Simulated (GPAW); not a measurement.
# ZnSe (Stilleite): what the settings do to the optical spectrum

Settings are changed, step by step, from a base run on ZnSe (Stilleite).

Program: GPAW 26.7.0. Level of theory: DFT, PBE, plane-wave PAW (GPAW data sets), scalar-relativistic, RPA, optical limit. Results are calculated unless marked as measured.

Most raw output is cut from this account.

### 1. Set-up

It takes space group F-43m (No. 216, cubic). The conventional cell has a = 5.668 Å, b = 5.668 Å, c = 5.668 Å, α = 90.00°, β = 90.00°, γ = 90.00°. Nearest to Se lie 4 Zn at 2.45 Å. Zn has 4 Se at 2.45 Å nearest. Farther neighbours and most contacts between anions are not listed.

Coordinates:

```xyz
2
Lattice="0.0000 2.8338 2.8338 2.8338 0.0000 2.8338 2.8338 2.8338 0.0000" Properties=species:S:1:pos:R:3 pbc="T T T"
Se    4.2507    4.2507    4.2507
Zn    0.0000    0.0000    0.0000
```

### 2. Bands for the response

The response needs many more empty bands than the density does.

This step: DFT, PBE, plane-wave PAW (GPAW data sets), scalar-relativistic, bands at fixed density (GPAW 26.7.0).

Contents of nscf.py:

```python
from ase.dft.bandgap import bandgap
from gpaw import GPAW, FermiDirac

calc = GPAW('gs.gpw').fixed_density(kpts={'size': (13, 13, 13), 'gamma': True}, nbands=42, convergence={'bands': 36},
                                    occupations=FermiDirac(0.001), txt='nscf.txt')
print('gap (eV)', bandgap(calc, output=None)[0])
print('direct gap (eV)', bandgap(calc, direct=True, output=None)[0])
print('top band over the Fermi level (eV)', min(calc.get_eigenvalues(kpt=k)[35] for k in range(len(calc.get_ibz_k_points()))) - calc.get_fermi_level())
calc.write('full.gpw', mode='all')
```

On the command line:

```console
$ OMP_NUM_THREADS=1 python nscf.py
```

Run time: 3.9 min. Hardware: 1 thread of Arm Neoverse V1, shared host; peak memory 0.25 GiB.

This step gave:

* gap on the k-mesh: 1.298 eV
* direct gap on the mesh: 1.298 eV

### 3. Dielectric function, RPA

Local fields let the induced charge screen the field inside the cell, which as a rule lowers ε, most along directions where the density is uneven.

This step: DFT, PBE, plane-wave PAW (GPAW data sets), scalar-relativistic, RPA, optical limit (GPAW 26.7.0).

Contents of df.py:

```python
from gpaw.response.df import DielectricFunction

df = DielectricFunction('full.gpw', frequencies={'type': 'nonlinear', 'domega0': 0.03, 'omega2': 8},
                        ecut=70,
                        eta=0.12,
                        nbands=36,
                        txt='df.txt')
for direction in ['x']:
    df.get_dielectric_function(xc='RPA', direction=direction, filename=f'df_{direction}.csv')
```

On the command line:

```console
$ OMP_NUM_THREADS=1 python df.py
```

It took 17 s on 1 thread; peak memory 0.3 GiB.

This step gave:

```
electronic dielectric constant ε∞, mean over x, y and z (by symmetry where fewer were run) : 6.822
```

The Im ε, E ∥ x has structure finer than the step of the table below, so its rows give means over 0.5 eV, whole bins alone (the curve runs from 0 to 14.0 eV). Peaks (eV: height): 3.89: 7.13, 5.37: 13.6, 5.82: 12.0, 7.10: 6.78.

Sum at mesh points, not converged in k; values under the direct gap are tails of Lorentzian lines. The Im ε, E ∥ x by photon energy; means over each step:

| photon energy (eV) | Im ε, E ∥ x |
| --- | --- |
| 0.5 | 0.0580 |
| 1.0 | 0.302 |
| 1.5 | 0.700 |
| 2.0 | 1.55 |
| 2.5 | 1.82 |
| 3.0 | 3.17 |
| 3.5 | 5.40 |
| 4.0 | 6.45 |
| 4.5 | 5.68 |
| 5.0 | 6.66 |
| 5.5 | 11.4 |
| 6.0 | 8.65 |
| 6.5 | 4.68 |
| 7.0 | 6.29 |
| 7.5 | 5.41 |
| 8.0 | 4.59 |
| 8.5 | 3.51 |
| 9.0 | 3.10 |
| 9.5 | 2.21 |
| 10.0 | 2.07 |
| 10.5 | 2.00 |
| 11.0 | 1.67 |
| 11.5 | 1.36 |
| 12.0 | 1.37 |
| 12.5 | 1.16 |
| 13.0 | 0.988 |
| 13.5 | 0.834 |

### 4. Scissors of 0.25 eV

A scissors shift moves all empty bands up rigidly, as a cheap stand-in for the quasiparticle correction.

df.py, as its differences from that of step 3:

```diff
@@ -6,2 +6,3 @@
                         nbands=36,
+                        eshift=0.25,
                         txt='df.txt')
```

On the command line:

```console
$ OMP_NUM_THREADS=1 python df.py
```

The job ended after 17 s (1 thread; peak memory 0.3 GiB).

Numbers from this step:

- electronic dielectric constant ε∞, mean over x, y and z (by symmetry where fewer were run): 6.523
- main peak of Im epsilon, first axis: 5.616 eV

The Im ε has structure finer than the step of the table below, so its rows give means over 0.5 eV, whole bins alone (the curve runs from 0 to 14.0 eV). Peaks (eV: height): base run 3.89: 7.13, 5.37: 13.6, 5.82: 12.0, 7.10: 6.78; scissors of 0.25 eV 4.16: 7.12, 5.61: 13.6, 6.07: 11.9, 7.32: 6.80.

The runs together. The Im ε by photon energy; means over each step:

```
photon energy (eV)  base run  scissors of 0.25 eV
               0.5    0.0580               0.0410
               1.0     0.302                0.123
               1.5     0.700                0.624
               2.0      1.55                 1.16
               2.5      1.82                 1.53
               3.0      3.17                 2.35
               3.5      5.40                 4.20
               4.0      6.45                 6.49
               4.5      5.68                 5.85
               5.0      6.66                 5.58
               5.5      11.4                 10.2
               6.0      8.65                 10.5
               6.5      4.68                 5.78
               7.0      6.29                 5.24
               7.5      5.41                 6.23
               8.0      4.59                 4.82
               8.5      3.51                 4.15
               9.0      3.10                 3.34
               9.5      2.21                 2.60
              10.0      2.07                 2.08
              10.5      2.00                 2.08
              11.0      1.67                 1.88
              11.5      1.36                 1.45
              12.0      1.37                 1.40
              12.5      1.16                 1.26
              13.0     0.988                 1.09
              13.5     0.834                0.921
```

ε∞ goes from 6.82 to 6.52, at about the same cost with the bands' step included (this step alone took 17 s, against 17 s).

### 5. Scissors of 0.5 eV

The gap is opened by hand; the transitions move up and the static response falls.

df.py, as its differences from that of step 4:

```diff
@@ -6,3 +6,3 @@
                         nbands=36,
-                        eshift=0.25,
+                        eshift=0.5,
                         txt='df.txt')
```

On the command line:

```console
$ OMP_NUM_THREADS=1 python df.py
```

Elapsed: 17 s, on 1 thread; peak memory 0.3 GiB.

Numbers from this step:

```
electronic dielectric constant ε∞, mean over x, y and z (by symmetry where fewer were run) : 6.262
main peak of Im epsilon, first axis                                                        : 5.866 eV
```

The Im ε has structure finer than the step of the table below, so its rows give means over 0.25 eV, whole bins alone (the curve runs from 0 to 14.0 eV). Peaks (eV: height): base run 3.893: 7.13, 5.367: 13.6, 5.816: 12.0, 7.097: 6.78; scissors of 0.5 eV 4.380: 7.15, 5.867: 13.6, 6.282: 12.0, 7.612: 6.78.

The runs together. Table of Im ε by photon energy; means over each step:

| photon energy (eV) | base run | scissors of 0.5 eV |
| --- | --- | --- |
| 0.25 | 0.0254 | 0.0148 |
| 0.50 | 0.0561 | 0.0309 |
| 0.75 | 0.104 | 0.0502 |
| 1.00 | 0.237 | 0.0766 |
| 1.25 | 0.768 | 0.122 |
| 1.50 | 0.573 | 0.250 |
| 1.75 | 1.09 | 0.785 |
| 2.00 | 1.64 | 0.584 |
| 2.25 | 1.48 | 1.11 |
| 2.50 | 1.76 | 1.65 |
| 2.75 | 2.32 | 1.49 |
| 3.00 | 3.33 | 1.77 |
| 3.25 | 3.86 | 2.32 |
| 3.50 | 5.66 | 3.34 |
| 3.75 | 6.51 | 3.88 |
| 4.00 | 6.67 | 5.67 |
| 4.25 | 5.54 | 6.52 |
| 4.50 | 5.82 | 6.69 |
| 4.75 | 5.67 | 5.56 |
| 5.00 | 5.79 | 5.83 |
| 5.25 | 11.0 | 5.69 |
| 5.50 | 11.2 | 5.83 |
| 5.75 | 11.2 | 11.0 |
| 6.00 | 8.56 | 11.2 |
| 6.25 | 5.45 | 11.2 |
| 6.50 | 4.52 | 8.58 |
| 6.75 | 5.09 | 5.50 |
| 7.00 | 6.53 | 4.54 |
| 7.25 | 6.33 | 5.11 |
| 7.50 | 5.36 | 6.54 |
| 7.75 | 4.66 | 6.36 |
| 8.00 | 4.76 | 5.39 |
| 8.25 | 4.10 | 4.68 |
| 8.50 | 3.41 | 4.78 |
| 8.75 | 3.37 | 4.12 |
| 9.00 | 3.17 | 3.44 |
| 9.25 | 2.49 | 3.38 |
| 9.50 | 2.25 | 3.20 |
| 9.75 | 2.03 | 2.50 |
| 10.00 | 2.08 | 2.26 |
| 10.25 | 2.05 | 2.05 |
| 10.50 | 2.04 | 2.10 |
| 10.75 | 1.86 | 2.07 |
| 11.00 | 1.68 | 2.05 |
| 11.25 | 1.44 | 1.87 |
| 11.50 | 1.29 | 1.69 |
| 11.75 | 1.47 | 1.45 |
| 12.00 | 1.33 | 1.30 |
| 12.25 | 1.28 | 1.48 |
| 12.50 | 1.14 | 1.35 |
| 12.75 | 1.09 | 1.29 |
| 13.00 | 0.985 | 1.15 |
| 13.25 | 0.921 | 1.10 |
| 13.50 | 0.831 | 0.993 |
| 13.75 | 0.761 | 0.929 |

ε∞ goes from 6.82 to 6.26, at about the same cost with the bands' step included (this step alone took 17 s, against 17 s).

### 6. Scissors of 0.75 eV

df.py, as its differences from that of step 5:

```diff
@@ -6,3 +6,3 @@
                         nbands=36,
-                        eshift=0.5,
+                        eshift=0.75,
                         txt='df.txt')
```

On the command line:

```console
$ OMP_NUM_THREADS=1 python df.py
```

Elapsed: 17 s, on 1 thread; peak memory 0.3 GiB.

Numbers from this step:

| Quantity | Value |
| --- | --- |
| electronic dielectric constant ε∞, mean over x, y and z (by symmetry where fewer were run) | 6.030 |
| main peak of Im epsilon, first axis | 6.118 eV |

The Im ε has structure finer than the step of the table below, so its rows give means over 0.25 eV, whole bins alone (the curve runs from 0 to 14.0 eV). Peaks (eV: height): base run 3.893: 7.13, 5.367: 13.6, 5.816: 12.0, 7.097: 6.78; scissors of 0.75 eV 4.654: 7.14, 6.125: 13.7, 6.548: 12.1, 7.847: 6.82.

The runs together. The Im ε by photon energy; means over each step:

```
photon energy (eV)  base run  scissors of 0.75 eV
              0.25    0.0254               0.0120
              0.50    0.0561               0.0248
              0.75     0.104               0.0394
              1.00     0.237               0.0575
              1.25     0.768               0.0828
              1.50     0.573                0.127
              1.75      1.09                0.256
              2.00      1.64                0.787
              2.25      1.48                0.591
              2.50      1.76                 1.11
              2.75      2.32                 1.66
              3.00      3.33                 1.49
              3.25      3.86                 1.78
              3.50      5.66                 2.33
              3.75      6.51                 3.34
              4.00      6.67                 3.88
              4.25      5.54                 5.67
              4.50      5.82                 6.54
              4.75      5.67                 6.69
              5.00      5.79                 5.57
              5.25      11.0                 5.84
              5.50      11.2                 5.70
              5.75      11.2                 5.83
              6.00      8.56                 11.0
              6.25      5.45                 11.2
              6.50      4.52                 11.2
              6.75      5.09                 8.63
              7.00      6.53                 5.48
              7.25      6.33                 4.55
              7.50      5.36                 5.12
              7.75      4.66                 6.55
              8.00      4.76                 6.37
              8.25      4.10                 5.40
              8.50      3.41                 4.70
              8.75      3.37                 4.79
              9.00      3.17                 4.13
              9.25      2.49                 3.45
              9.50      2.25                 3.40
              9.75      2.03                 3.20
             10.00      2.08                 2.51
             10.25      2.05                 2.27
             10.50      2.04                 2.05
             10.75      1.86                 2.11
             11.00      1.68                 2.08
             11.25      1.44                 2.06
             11.50      1.29                 1.88
             11.75      1.47                 1.70
             12.00      1.33                 1.46
             12.25      1.28                 1.31
             12.50      1.14                 1.48
             12.75      1.09                 1.35
             13.00     0.985                 1.29
             13.25     0.921                 1.15
             13.50     0.831                 1.10
             13.75     0.761                0.998
```

ε∞ goes from 6.82 to 6.03, at about the same cost with the bands' step included (this step alone took 17 s, against 17 s).

### 7. Scissors of 1 eV

df.py, as its differences from that of step 6:

```diff
@@ -6,3 +6,3 @@
                         nbands=36,
-                        eshift=0.75,
+                        eshift=1,
                         txt='df.txt')
```

On the command line:

```console
$ OMP_NUM_THREADS=1 python df.py
```

Elapsed: 17 s, on 1 thread; peak memory 0.3 GiB.

This step gave:

| Quantity | Value |
| --- | --- |
| electronic dielectric constant ε∞, mean over x, y and z (by symmetry where fewer were run) | 5.821 |
| main peak of Im epsilon, first axis | 6.368 eV |

The Im ε has structure finer than the step of the table below, so its rows give means over 0.5 eV, whole bins alone (the curve runs from 0 to 14.0 eV). Peaks (eV: height): base run 3.89: 7.13, 5.37: 13.6, 5.82: 12.0, 7.10: 6.78; scissors of 1 eV 4.89: 7.17, 6.39: 13.6, 6.82: 12.0, 8.09: 6.84.

The runs together. The Im ε by photon energy; means over each step:

```csv
photon energy (eV),base run,scissors of 1 eV
0.5,0.0580,0.0205
1.0,0.302,0.0460
1.5,0.700,0.0898
2.0,1.55,0.327
2.5,1.82,0.718
3.0,3.17,1.56
3.5,5.40,1.84
4.0,6.45,3.19
4.5,5.68,5.42
5.0,6.66,6.48
5.5,11.4,5.71
6.0,8.65,6.69
6.5,4.68,11.5
7.0,6.29,8.71
7.5,5.41,4.72
8.0,4.59,6.32
8.5,3.51,5.46
9.0,3.10,4.63
9.5,2.21,3.55
10.0,2.07,3.14
10.5,2.00,2.24
11.0,1.67,2.10
11.5,1.36,2.02
12.0,1.37,1.70
12.5,1.16,1.38
13.0,0.988,1.39
13.5,0.834,1.17
```

ε∞ goes from 6.82 to 5.82, at about the same cost with the bands' step included (this step alone took 17 s, against 17 s).

### 8. Scissors of 1.5 eV

df.py, as its differences from that of step 7:

```diff
@@ -6,3 +6,3 @@
                         nbands=36,
-                        eshift=1,
+                        eshift=1.5,
                         txt='df.txt')
```

On the command line:

```console
$ OMP_NUM_THREADS=1 python df.py
```

Elapsed: 17 s, on 1 thread; peak memory 0.3 GiB.

Read-outs, printed or worked out from the files:

* electronic dielectric constant ε∞, mean over x, y and z (by symmetry where fewer were run): 5.460
* main peak of Im epsilon, first axis: 6.868 eV

The Im ε has structure finer than the step of the table below, so its rows give means over 0.5 eV, whole bins alone (the curve runs from 0 to 14.0 eV). Peaks (eV: height): base run 3.89: 7.13, 5.37: 13.6, 5.82: 12.0, 7.10: 6.78; scissors of 1.5 eV 5.37: 7.13, 6.87: 13.7, 7.32: 12.0, 8.58: 6.85.

The runs together. Table of Im ε by photon energy; means over each step:

```csv
photon energy (eV),base run,scissors of 1.5 eV
0.5,0.0580,0.0147
1.0,0.302,0.0316
1.5,0.700,0.0547
2.0,1.55,0.0968
2.5,1.82,0.333
3.0,3.17,0.725
3.5,5.40,1.57
4.0,6.45,1.85
4.5,5.68,3.19
5.0,6.66,5.44
5.5,11.4,6.49
6.0,8.65,5.72
6.5,4.68,6.71
7.0,6.29,11.5
7.5,5.41,8.73
8.0,4.59,4.73
8.5,3.51,6.34
9.0,3.10,5.47
9.5,2.21,4.65
10.0,2.07,3.57
10.5,2.00,3.16
11.0,1.67,2.25
11.5,1.36,2.11
12.0,1.37,2.04
12.5,1.16,1.71
13.0,0.988,1.39
13.5,0.834,1.39
```

ε∞ goes from 6.82 to 5.46, at about the same cost with the bands' step included (this step alone took 17 s, against 17 s).

### 9. Runs side by side

Times include the step that made the bands; memory is that of the last step alone.

Times are for 1 thread of Arm Neoverse V1, shared host. The runs compared:

```csv
no.,run,"electronic dielectric constant ε∞, mean over x, y and z (by symmetry where fewer were run)",time,memory (GiB)
1,"dielectric function, RPA",6.822,4.1 min,0.3
2,scissors of 0.25 eV,6.523,4.1 min,0.3
3,scissors of 0.5 eV,6.262,4.1 min,0.3
4,scissors of 0.75 eV,6.030,4.1 min,0.3
5,scissors of 1 eV,5.821,4.1 min,0.3
6,scissors of 1.5 eV,5.460,4.1 min,0.3
```

### 10. Results

```yaml
electronic_dielectric_constant_eps_infinity_mean_over_x_y_and_z_by_symmetry_where_fewer_were_run_rpa: 6.82
```

ε∞ moves most in “scissors of 1.5 eV” (-20 %), “scissors of 1 eV” (-15 %) and “scissors of 0.75 eV” (-12 %). On the mesh the gap is 1.30 eV and the least direct gap 1.30 eV. Across the runs of step 9 the electronic dielectric constant ε∞, mean over x, y and z (by symmetry where fewer were run) runs from 5.46 (scissors of 1.5 eV) to 6.82 (dielectric function, RPA). Excitons and phonon-assisted transitions are missing; PBE gaps are as a rule too small, which pulls the onset down and ε∞ up. In this version of GPAW the matrix elements of the optical limit are incomplete, which can lower ε − 1 by up to a tenth where first-row anions or d states rule, and shift it by more in d metals. In the base run the sum runs over mesh points 0.15 Å⁻¹ apart with no interpolation, so peaks are partly noise of the mesh; over so small a direct gap single mesh points weigh heavily, so ε∞, n and their changes from run to run can be far off.

[Machine, clock and banner lines and Python warnings are left out of the logs.]

[Logs are printed without paths, hosts, clocks, repeated set-up lines and the standing remarks that a program may print on its own settings, such as how far it seeks lower states.]

[Hosts, paths, dates, database ids (printed as entryN), source tags and the programs' standing remarks are cut or masked in the printed files.]
